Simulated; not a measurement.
# SiC (P6_3mc): I_C, q = +1, part 2 of 2

How does the lattice of SiC (P6_3mc) respond to I_C at charge +1, and which states lie at the filling edge? The model is a cell of 108 host atoms with 1 C taken out and 1 I put in.

Plane-wave PAW DFT, r2SCAN; relaxation and single points of a defect supercell at fixed charge in a uniform background.

So far: The structure; Geometry, r2SCAN.

### 2. Geometry, r2SCAN (continued)

Level of this step: plane-wave PAW DFT, r2SCAN; relaxation of all atoms of a defect supercell at fixed charge in a uniform background; PAW set soft_1.

The steps of the relaxation (22 of 23):

| step | energy less that of the first step (eV) | largest force component (eV/Å) |
| --- | --- | --- |
| 1 | 0.0000 | 26.0478 |
| 2 | -13.8042 | 10.7463 |
| 3 | -21.0199 | 5.3943 |
| 4 | -23.0867 | 0.8904 |
| 5 | -23.3091 | 0.3314 |
| 6 | -23.3248 | 0.2851 |
| 7 | -23.3296 | 0.0780 |
| 8 | -23.3313 | 0.0672 |
| 9 | -23.3330 | 0.0683 |
| 10 | -23.3222 | 0.2053 |
| 11 | -23.3344 | 0.0225 |
| 13 | -23.3353 | 0.0496 |
| 14 | -23.3363 | 0.0589 |
| 15 | -23.3379 | 0.0795 |
| 16 | -23.3401 | 0.0874 |
| 17 | -23.3426 | 0.0999 |
| 18 | -23.1504 | 1.5571 |
| 19 | -23.3452 | 0.0731 |
| 20 | -23.3369 | 0.2396 |
| 21 | -23.3479 | 0.0379 |
| 22 | -23.3451 | 0.2738 |
| 23 | -23.3485 | 0.0194 |

Relaxation steps 10, 18, 20, 22 were tried and not accepted.

The atoms that moved most (Å, from the sites as typed, ahead of the random displacement, the mean shift of all atoms taken out):

| atom | dx | dy | dz | length |
| --- | --- | --- | --- | --- |
| Si101 | 0.008 | 0.695 | -0.241 | 0.736 |
| Si51 | 0.009 | -0.019 | 0.553 | 0.553 |
| Si53 | -0.400 | -0.259 | -0.170 | 0.506 |
| Si89 | 0.339 | -0.211 | -0.155 | 0.428 |
| I59 | -0.028 | 0.108 | 0.012 | 0.113 |
| C104 | -0.010 | 0.047 | -0.078 | 0.092 |
| C93 | 0.045 | 0.011 | 0.079 | 0.092 |
| C45 | 0.004 | -0.061 | 0.068 | 0.091 |

The largest force component ends at 0.0194 eV/Å, within the tolerance of 0.02 eV/Å. The energy fell by 23.35 eV, counted from the randomly displaced start.

Neighbours of I59 at the end:

```
 atom  distance (Å)
 Si89         2.394
 Si53         2.427
 Si51         2.432
Si101         2.525
  C71         3.012
 C107         3.044
  C23         3.083
  C57         3.106
 C104         3.128
  C95         3.134
  C93         3.145
```

Among the atoms that came to bonding distance: Si101–Si5 2.46 Å (from 3.08); Si101–Si77 2.49 Å (from 3.08).

### 3. Levels and charges at this geometry

Defect states can disperse in a cell of this size, so the energy is taken again at a 2×2×2 shifted mesh, on the relaxed structure. This run also reports how far each state near the gap is spread.

The sampling is now a 2×2×2 shifted mesh.

File qp1.point/input.yaml:

```yaml
crystal:
  checkpoint: "../qp1.relax.run"
  host: checkpoint
total_charge: 1
basis:
  ecutwfc: 500
  xc_grid: 2
hamiltonian:
  xc: r2scan
  pseudopotentials: { kind: paw, paw: { folder: soft_1 } }
kpoints:
  mp_grid: { grid: [2, 2, 2], shift: [0.5, 0.5, 0.5] }
scf:
  occupations: { method: fermi_dirac, width: 0.01 }
  max_iter: 60
output:
  forces: true
  eigenvalues: true
  charged_corrections:
    epsilon: [7.09, 7.09, 7.35]
    static_epsilon: [10.43, 10.43, 10.95]
    defect_position: [0.555556, 0.444444, 0.541528]
  eigenstates: { localisation: true }
  populations: true
  band_densities: [{ bands: [v1, v1] }, { bands: [c1, c1] }]
  write_density: true
  write_potential: true
  volumetric_format: npy
checkpoint:
  read: "../qp1.relax.run"
  write: "../qp1.point.run"
  compress: false
  write_wavefunctions: false
  write_every: 100000
```

The run is started by

```
dft run input.yaml --threads 4 --pin off --max-ram 15073MiB --backend cpu --events-out ev --progress --plain --runs-dir out
```

Numbers of over 12 decimals in the logs are rounded to 6 here.

Log:

```text
[...]
crystal.checkpoint: the structure is that of <dir>, a `relax` run, at its step 23: its result, under r2scan at a charge of 1 e; 108 atoms read, 0 with a starting moment; crystal.structure_sha256 for this input is
[...]
Crystal: 108 atoms, lattice volume = 1116.095 Å³
Basis set: ecut = 500 eV, 28399 PW (Γ), exchange–correlation on 144×144×240 points (8 copies of the dense FFT grid, shifted against one another)
Bands: 330, of which v1, the nominal top of the filled ones, is band 222 counted from 1 (221 counted from 0)
Symmetry: 1 space group operations
[...]
k-points: 4 of 8 (time reversal used)
[...]
Stability of the state it starts from, as read at its close in the unpolarized treatment: not read negative (Ritz values of 1 − χ₀K, real part plus size of imaginary part, from 1.0 to 1.5, by its mixing steps under no symmetry)
[...]
SCF iter   7: F=-55409.232678 eV  HF=-55409.232678 eV  |F-HF|=1.01e-8  |Δ(HF+E_count)|=   1.17e-7  Δρ=2.22e-6  dr2=5.57e-8  dr2_τ=3.04e-9  ethr=2.25e-11  ⟨swp⟩=15.8  Hψ=12522  notcnv=0
SCF 1 converged in 7 iterations: F = -55409.232678 eV  dr2 = 5.57e-8
[...]
SCF converged after 7 iterations
Free energy (F): -55409.232678 eV
[...]
Internal energy: -55409.232678 eV  (E = F + TS)
E sigma→0 (E₀):  -55409.232678 eV
Fermi energy:    11.832603 eV
[...]
--- Forces (eV/Å), atoms counted from 1 ---
  atom   1  Si    -0.00762057    -0.02046638     0.00211073
  atom   2  Si    -0.01388593     0.01105202     0.06385258
  [... 20 atoms left out ...]
  atom  23  C     -0.13893952     0.05205653    -0.03282999
  [... 23 atoms left out ...]
  atom  47  C      0.06538812     0.02221707     0.08372720
  [... 3 atoms left out ...]
  atom  51  Si    -0.01332016     0.03947665    -0.16355742
  [... 1 atom left out ...]
  atom  53  Si     0.44522808     0.13805996     0.23364728
  [... 5 atoms left out ...]
  atom  59  I     -0.13786474    -0.19610017     0.00988004
  [... 11 atoms left out ...]
  atom  71  C     -0.17001374    -0.06841636    -0.06562883
  [... 17 atoms left out ...]
  atom  89  Si     0.08446173     0.00046546    -0.00014094
  [... 5 atoms left out ...]
  atom  95  C     -0.05987523    -0.07001280     0.00113733
  [... 5 atoms left out ...]
  atom 101  Si    -0.02029241     0.16211034     0.02928703
  [... 5 atoms left out ...]
  atom 107  C     -0.07879004     0.05659412    -0.10814510
  [... 1 atom left out ...]
  max |Σ_I F_I| component: 2.00e-2 eV/Å
[...]
F Makov-Payne    = n/a  (the rows are of the electrons' constant alone; dft place-levels tells what screens the charge)
[...]
--- Band table (eV) ---
[...]
[... further k-points left out ...]
--- Löwdin populations: 108 sites ---
  site symbol       q [e]
     0     Si      2.9254
     1     Si      2.9331
  [... 20 atoms left out ...]
    22      C      4.9739
  [... 23 atoms left out ...]
    46      C      4.9848
  [... 3 atoms left out ...]
    50     Si      3.0878
  [... 1 atom left out ...]
    52     Si      3.0845
  [... 5 atoms left out ...]
    58      I     16.2554
  [... 11 atoms left out ...]
    70      C      4.9807
  [... 17 atoms left out ...]
    88     Si      3.0832
  [... 5 atoms left out ...]
    94      C      4.9747
  [... 5 atoms left out ...]
   100     Si      3.2571
  [... 5 atoms left out ...]
   106      C      4.9747
  [... 1 atom left out ...]
  spilling = 0.010559 (of n_electrons = 444.000000)
--- Band densities, each state counted as filled ---
  window                                       electrons  max residual (eV)  cut levels
  bands: [v1, v1]                               2.000000             2.3e-9           0
  bands: [c1, c1]                               2.000000             1.1e-4           0
```

Wall time 1.7 min (4 threads of Intel Xeon 6975P-C (Granite Rapids), shared host); peak memory 8.2 GiB; 5.8 min of CPU time.

Under r2SCAN at a 2×2×2 shifted mesh the largest force component on this structure is 0.45 eV/Å, so it isn't at rest in these settings.

From eigenstates.tsv, first k-point; energies on the run's zero. The participation number counts the atoms that a state is spread over, of 108; bands count from 0.

| spin | band | energy (eV) | occupation | participation | largest share on | share |
| --- | --- | --- | --- | --- | --- | --- |
| both | 216 | 9.087 | 2.00 | 71.2 | C19 | 0.03 |
| both | 217 | 9.214 | 2.00 | 71.7 | C103 | 0.04 |
| both | 218 | 9.233 | 2.00 | 75.0 | C46 | 0.03 |
| both | 219 | 9.319 | 2.00 | 77.4 | C71 | 0.03 |
| both | 220 | 9.443 | 2.00 | 79.0 | C72 | 0.02 |
| both | 221 | 11.571 | 2.00 | 25.9 | Si101 | 0.14 |
| both | 222 | 12.426 | 0.00 | 64.0 | Si89 | 0.05 |
| both | 223 | 12.620 | 0.00 | 73.9 | Si101 | 0.05 |
| both | 224 | 12.694 | 0.00 | 78.5 | Si40 | 0.02 |
| both | 225 | 12.845 | 0.00 | 96.3 | Si53 | 0.02 |
| both | 226 | 12.990 | 0.00 | 35.8 | Si51 | 0.11 |

Under r2SCAN at the first k-point of a 2×2×2 shifted mesh, the highest filled state is spread over 26 of 108 atoms, and the lowest empty one, 0.85 eV above it, is spread over 64 of 108 atoms.

Löwdin populations of the atoms near the centre, and their excess over far atoms of the same element, which can also hold differences between inequivalent host sites (the log counts sites from 0):

```csv
atom,distance from the centre (Å),electrons,excess
I59,0.11,16.255,-
Si89,2.32,3.083,0.151
Si53,2.39,3.084,0.152
Si51,2.45,3.088,0.156
Si101,2.62,3.257,0.325
C95,3.11,4.975,-0.003
C23,3.11,4.974,-0.003
C71,3.12,4.981,0.003
```

Smooth density of the highest filled band in the ac plane at fractional y = 0.444, through the centre, with atoms of Si and C and I within 0.45 Å of it.

Values in units of 1e-2 Å⁻³, 13 rows by 16 columns, each cell a mean:
```
0.0 0.0 0.0 0.0 0.0 0.0 0.0 0.0 0.0 0.0 0.0 0.0 0.0 0.0 0.0 0.0
0.0 0.0 0.0 0.0 0.0 0.1 0.2 0.1 0.1 0.1 0.1 0.2 0.1 0.0 0.0 0.0
0.0 0.0 0.1 0.1 0.1 0.0 0.1 0.9 2.1 2.3 1.0 0.2 0.0 0.1 0.1 0.1
0.1 0.0 0.1 0.1 0.1 0.1 0.1 0.5 1.6 1.8 0.7 0.1 0.1 0.1 0.1 0.1
0.1 0.1 0.0 0.0 0.1 0.1 0.2 0.3 0.4 0.5 0.4 0.2 0.1 0.1 0.0 0.1
0.1 0.1 0.4 0.4 0.3 0.1 0.0 0.3 0.2 0.1 0.2 0.1 0.1 0.3 0.3 0.3
0.1 0.2 0.4 0.4 0.4 0.4 0.2 0.3 0.4 0.3 0.2 0.2 0.4 0.4 0.3 0.2
0.1 0.1 0.0 0.0 0.0 0.1 0.1 0.1 0.2 0.2 0.1 0.1 0.1 0.0 0.0 0.0
0.1 0.1 0.2 0.1 0.1 0.0 0.1 0.3 0.3 0.2 0.2 0.0 0.0 0.0 0.0 0.1
0.0 0.0 0.0 0.1 0.0 0.0 0.0 0.1 0.4 0.4 0.1 0.0 0.0 0.0 0.1 0.0
0.0 0.0 0.0 0.1 0.0 0.0 0.0 0.0 0.2 0.3 0.1 0.0 0.0 0.0 0.1 0.0
0.0 0.0 0.0 0.0 0.0 0.0 0.0 0.0 0.1 0.1 0.0 0.0 0.0 0.0 0.0 0.0
0.0 0.0 0.0 0.0 0.0 0.0 0.0 0.0 0.0 0.0 0.0 0.0 0.0 0.0 0.0 0.0
```
Columns run along a (9.2 Å), rows up along c (15.1 Å). Atoms in or near the plane, at fractional coordinates: Si at (0.22, 0.33), Si at (0.22, 0.67), C at (0.22, 0.21), C at (0.22, 0.54), Si at (0.56, 0.33), Si at (0.56, 0.70), C at (0.56, 0.21), I at (0.56, 0.54), Si at (0.89, 0.33), Si at (0.89, 0.67), C at (0.89, 0.21), C at (0.89, 0.54).

Smooth density of the lowest empty band in the ac plane at fractional y = 0.444, through the centre, with atoms of Si and C and I within 0.45 Å of it.

Values in units of 1e-2 Å⁻³, 13 rows by 16 columns, each cell a mean:
```
0.0 0.0 0.1 0.1 0.1 0.1 0.0 0.0 0.0 0.0 0.0 0.0 0.1 0.1 0.1 0.0
0.0 0.0 0.1 0.0 0.0 0.1 0.1 0.1 0.1 0.1 0.1 0.0 0.1 0.1 0.0 0.0
0.1 0.1 0.4 0.5 0.5 0.4 0.1 0.6 1.9 2.1 0.8 0.1 0.4 0.5 0.4 0.3
0.1 0.1 0.3 0.6 0.5 0.3 0.2 0.3 1.3 1.6 0.5 0.1 0.2 0.3 0.5 0.4
0.1 0.1 0.1 0.1 0.3 0.3 0.2 0.3 0.2 0.2 0.1 0.1 0.1 0.2 0.1 0.1
0.1 0.1 0.5 0.6 0.3 0.2 0.2 0.5 0.5 0.4 0.4 0.1 0.1 0.2 0.6 0.7
0.2 0.2 0.4 0.6 0.6 0.4 0.3 0.1 0.1 0.1 0.2 0.2 0.2 0.2 0.5 0.5
0.1 0.1 0.1 0.1 0.1 0.1 0.1 0.1 0.0 0.1 0.1 0.2 0.1 0.1 0.1 0.0
0.2 0.2 0.2 0.1 0.0 0.0 0.1 0.2 0.1 0.1 0.2 0.1 0.1 0.1 0.1 0.2
0.1 0.1 0.1 0.2 0.2 0.1 0.0 0.1 0.1 0.1 0.1 0.1 0.1 0.1 0.2 0.1
0.1 0.1 0.1 0.1 0.1 0.1 0.1 0.1 0.1 0.1 0.1 0.0 0.0 0.1 0.1 0.1
0.1 0.1 0.0 0.0 0.0 0.1 0.2 0.1 0.0 0.0 0.0 0.0 0.0 0.0 0.0 0.0
0.0 0.0 0.0 0.0 0.1 0.1 0.0 0.0 0.0 0.0 0.0 0.0 0.0 0.0 0.0 0.0
```
Columns run along a (9.2 Å), rows up along c (15.1 Å). Atoms in or near the plane, at fractional coordinates: Si at (0.22, 0.33), Si at (0.22, 0.67), C at (0.22, 0.21), C at (0.22, 0.54), Si at (0.56, 0.33), Si at (0.56, 0.70), C at (0.56, 0.21), I at (0.56, 0.54), Si at (0.89, 0.33), Si at (0.89, 0.67), C at (0.89, 0.21), C at (0.89, 0.54).

Valence density in the ac plane at fractional y = 0.444, through the centre, with atoms of Si and C and I within 0.45 Å of it. It is the smooth field of the valence electrons, not physical close to the nuclei.

Ten steps, logarithmic in the rise over the least value, from '0' (0 e/Å³) to '9' (11 e/Å³), each cell a mean:
```
22211000122210001222210001
12210000122210000122100001
33321001234321001233310001
34431001234321001344321012
22221000122211111222210001
12211001122222222222110001
33332222333332123333322222
33332112333332122333332123
21122222211123332111222222
10123443210235653210134443
22235555322358996321245554
32235554322358986322345554
22222222211223332211222222
12211011111111111111111011
33322222223222222233222222
33332112333332123333332123
21222222221222222211222222
10123443210124443210134442
21235555321245554322345554
32234555322345554322345554
22222222222222222222222222
22210000122210000122110001
33321001234321001233310002
34431001234321002344321012
```
Columns run along a (9.2 Å), rows up along c (15.1 Å). Atoms in or near the plane, at fractional coordinates: Si at (0.22, 0.33), Si at (0.22, 0.67), C at (0.22, 0.21), C at (0.22, 0.54), Si at (0.56, 0.33), Si at (0.56, 0.70), C at (0.56, 0.21), I at (0.56, 0.54), Si at (0.89, 0.33), Si at (0.89, 0.67), C at (0.89, 0.21), C at (0.89, 0.54).

From the caveats of place-levels on the r2SCAN run of this state at a 2×2×2 shifted mesh, each cut to its opening words:

- charge +1: it parts from the run at its places by a charge that spreads by about 3.7 Å along one vector (1.4 Å or more is wide), by its potential at epsilon [7.09, 7.09, [...]
- charge +1: the host's ions (past the first shell or, of a walk that freed a part, those that it held) aren't shown at rest: they stand up to 0.093 Å off their sites, 3.62 [...]
- charge +1: its sublattices stand up to 0.0460 Å off the host's, which by the two runs' forces adds about +0.03 eV to its energy against the host's, and moves the band [...]

### 4. Summary of results

```
charge                                                                 : +1
total moment                                                           : none, the run has no spin polarisation
energy gained in the first finished relaxation of this state as set up : 23.35 eV, from the randomly displaced start
largest displacement from the ideal sites                              : 0.74 Å
neighbours of I59                                                      : Si 2.39, Si 2.43, Si 2.43, Si 2.52, C 3.01, C 3.04, C 3.08 Å
move of I59 off its site                                               : 0.11 Å
highest filled state at the first k-point                              : spread over 26 of 108 atoms
lowest empty state at the first k-point                                : 0.85 eV above it, spread over 64 of 108 atoms
```

In words: At charge +1 the cell relaxes by 23.35 eV from its start (a figure that depends in part on that start) in its first finished relaxation; after the last one (r2SCAN) atoms stand up to 0.74 Å from the ideal sites; at the first k-point the highest filled state is spread over 26 of 108 atoms and the lowest empty one lies 0.85 eV above it. place-levels (r2SCAN) holds charge +1 at 0 μB (lowest) and 2 μB (0.13 eV over the lowest), and puts (+2/+1) at 1.57 eV and (+1/0) at 2.09 eV above the valence top, with a gap of 2.37 eV. The energy fell by 23.348 eV from the randomly displaced start; against the sites as typed, Si101 ends farthest off, by 0.74 Å, once the mean shift is taken out. Against a neutral run at the same places, place-levels reads the difference in charge as wide (3.74 Å where it is widest against the cell, wide from 1.39 Å); the carrier so read can be that of either run. Limits: r2SCAN makes the gap too small and tends to spread out bound carriers; spin–orbit coupling, which can matter with heavy atoms, is left out; force components of up to 0.45 eV/Å remain in a run at the final settings.

[Logs are printed without paths, hosts, clocks, repeated set-up lines and the standing remarks that a program may print on its own settings, such as how far it seeks lower states.]

[Hosts, paths, dates, database ids (printed as entryN), source tags and the programs' standing remarks are cut or masked in the printed files.]

[A defect's name tells the site on which it was built; relaxed atoms can leave that site.]

[For some hosts the program warned that the k-mesh of the response run may be too coarse for force constants and the static dielectric constant; such warnings are not shown here.]
